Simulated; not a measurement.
**Predicting a coupling of MnNi3 from a short series in added charge**

One exchange coupling of MnNi3 was computed for several values of added charge. Fit a simple law to all rows but one, and predict the row left out.

Program: an electronic-structure code. Level of theory: PBEsol; plane-wave spin-polarised DFT, collinear, default PAW files, exchange couplings from one run's states. Results are calculated unless marked as measured.

In doubt: couplings from runs with rigid moments are approximate, which bears on exchange couplings and what follows from them.

## Step 1: The starting structure

The structure is cubic, space group Pm-3m (No. 221). The conventional cell has a = 3.593 Å, b = 3.593 Å, c = 3.593 Å, α = 90.00°, β = 90.00°, γ = 90.00°. Nearest to Mn lie 12 Ni at 2.54 Å. Ni has 4 Mn at 2.54 Å and 8 Ni at 2.54 Å nearest. Farther neighbours are not listed.

## Step 2: The reference run

File input.yaml:

```yaml
crystal:
  lattice:
    - [3.593, 0.0, 0.0]
    - [0.0, 3.593, 0.0]
    - [0.0, 0.0, 3.593]
  atoms:
    - { symbol: Mn, position: [0.0, 0.0, 0.0], spin: 3.2 }
    - { symbol: Ni, position: [0.0, 0.5, 0.5], spin: 0.5 }
    - { symbol: Ni, position: [0.5, 0.0, 0.5], spin: 0.5 }
    - { symbol: Ni, position: [0.5, 0.5, 0.0], spin: 0.5 }
magnetization:
  spin_polarized: true
kpoints:
  mp_grid: { grid: [12, 12, 12] }
  band_path:
    path:
      - [0.0, 0.0, 0.0]
      - [0.0, 0.5, 0.0]
      - [0.5, 0.5, 0.0]
      - [0.0, 0.0, 0.0]
      - [0.5, 0.5, 0.5]
      - [0.0, 0.5, 0.0]
      - [0.5, 0.5, 0.5]
    npoints: 11
hamiltonian:
  xc: pbesol
scf:
  occupations: { method: fermi_dirac, width: 0.1 }
  lower_state_search: "off"
output:
  write_bands: true
  eigenstates:
    nscf_kmesh: { grid: [12, 12, 12] }
    top_band: c70
    exchange_couplings: { magnetic: [{ species: Mn }, { species: Ni }], moments: rigid }
checkpoint:
  read: ground.run
```

Launch:

```
$ dft run input.yaml --threads 4 --pin off --max-ram 8192MiB --backend cpu --events-out ev --progress --plain --runs-dir out
```

Numbers of over 12 decimals in the logs are rounded to 6 here.

Log:

```text
[...]
k-point 0 ↑: bands = [... 31 lower, 16.7030, 16.8645, 16.8645, 17.1934, 17.1934, 17.1934, 19.4366, 19.4366, ... 6 higher]
  k-point 1 ↑: bands = [... 31 lower, 16.7031, 16.8238, 16.8388, 17.0476, 17.0476, 17.1932, 18.9937, 19.7418, ... 6 higher]
  k-point 2 ↑: bands = [... 31 lower, 16.7033, 16.7050, 16.7710, 16.8142, 16.8142, 17.1925, 18.0026, 20.4559, ... 6 higher]
  k-point 83 ↓: bands = [... 31 lower, 17.0081, 17.2774, 17.2774, 17.2774, 18.6360, 18.6360, 18.6360, 19.3405, ... 6 higher]
[key lines of the parts left out:]
SCF converged after 2 iterations
Magnetization: 4.7179 μB (36.8589 up, 32.1411 down)
Free energy (F): -21283.939388 eV
Fermi energy:    17.080105 eV
```

The job ended after 61 s (4 threads of Arm Neoverse V2, shared host; peak memory 0.71 GiB; 4 min of CPU time).

The state is ferromagnetic, the couplings are taken by the formula for rigid moments, and E = −Σ J_ij e_i·e_j over ordered pairs of unit vectors. The series follows the Mn–Ni pairs at 2.54 Å that are the strongest in this run. The other runs add or remove electrons against a uniform background charge and converge the same order anew.

## Step 3: The series

| added electrons n (a cell) | J (meV) | mean-field temperature (K) | largest moment (μB) | cheapest rotation on the mesh | gap |
| --- | --- | --- | --- | --- | --- |
| -1.6 | 3.397 | 334 | 3.21 | negative | none |
| -0.8 | ? | ? | ? | ? | ? |
| 0 | 5.955 | 658 | 3.16 | not negative | none |
| +0.8 | 6.833 | 715 | 3.19 | not negative | none |
| +1.6 | 7.675 | 597 | 3.18 | not negative | none |

The cheapest rotation is the lowest energy of a small turn of the moments; a negative one marks a state that is not the lowest by its couplings. Wanted: J at added electrons n = -0.8.

## Step 4: The fit

J follows the band filling; over a short range a straight line is the first thing to try: |J| = a + b n.

| x = n | y = \|J\| | x − x̄ | y − ȳ | fit |
| --- | --- | --- | --- | --- |
| -1.6 | 3.397 | -1.8 | -2.57 | 3.542 |
| 0 | 5.955 | -0.2 | -0.0100 | 5.696 |
| 0.8 | 6.833 | 0.600 | 0.868 | 6.773 |
| 1.6 | 7.675 | 1.40 | 1.71 | 7.850 |

With x̄ = 0.2 and ȳ = 5.965, least squares gives b = Σ(x − x̄)(y − ȳ)/Σ(x − x̄)² = 1.346 and a = ȳ − b x̄ = 5.696. At x = -0.8 the line gives y = 4.619, so J = 4.62 meV.

## Step 5: Results

```json
{
 "J predicted by the fit": "4.62 meV",
 "J of the withheld run": "4.54 meV",
 "mean-field temperature of the withheld run": "435 K",
 "largest moment of the withheld run": "3.14 μB",
 "its cheapest rotation and gap": "not negative, none"
}
```

**Reading.** The fit predicts 4.62 meV, and the withheld run gave 4.54 meV: a miss of 1.7 %. The line holds the rows used within 5 % of J. The size of J changes by 1.3 meV for each added electron a cell. In 1 of the 5 runs the program gave no Tyablikov temperature (state not lowest). At -1.6 and +0.8 another pair is stronger than the one followed. Where the cheapest rotation is negative the state is not the lowest by its own couplings, or nearly so, and the mean-field temperature can be that of another order; the fit is made on J alone. At constrained moments the reference run gives 6.22 meV for these pairs.

To bear in mind: Couplings at rigid moments can miss size and sign. Doping is by a uniform background charge. Temperatures are mean-field values for classical spins, which lie above the model's own transition. The cell is a database entry; whether it is the phase that this substance takes at low temperature was not checked, so the results belong to this structure alone. The program's own search for lower states was off in the run that this rests on.

[Logs and program files are shortened in this print: banners, set-up blocks, solver, clock and traceback lines can be left out without a mark of their own.]

[Logs are printed without paths, hosts, clocks, repeated set-up lines and the standing remarks that a program may print on its own settings, such as how far it seeks lower states.]

[Hosts, paths, dates, database ids (printed as entryN), source tags and the programs' standing remarks are cut or masked in the printed files.]

[Where a cell is said to come from a database of computed structures, the database is the Materials Project.]
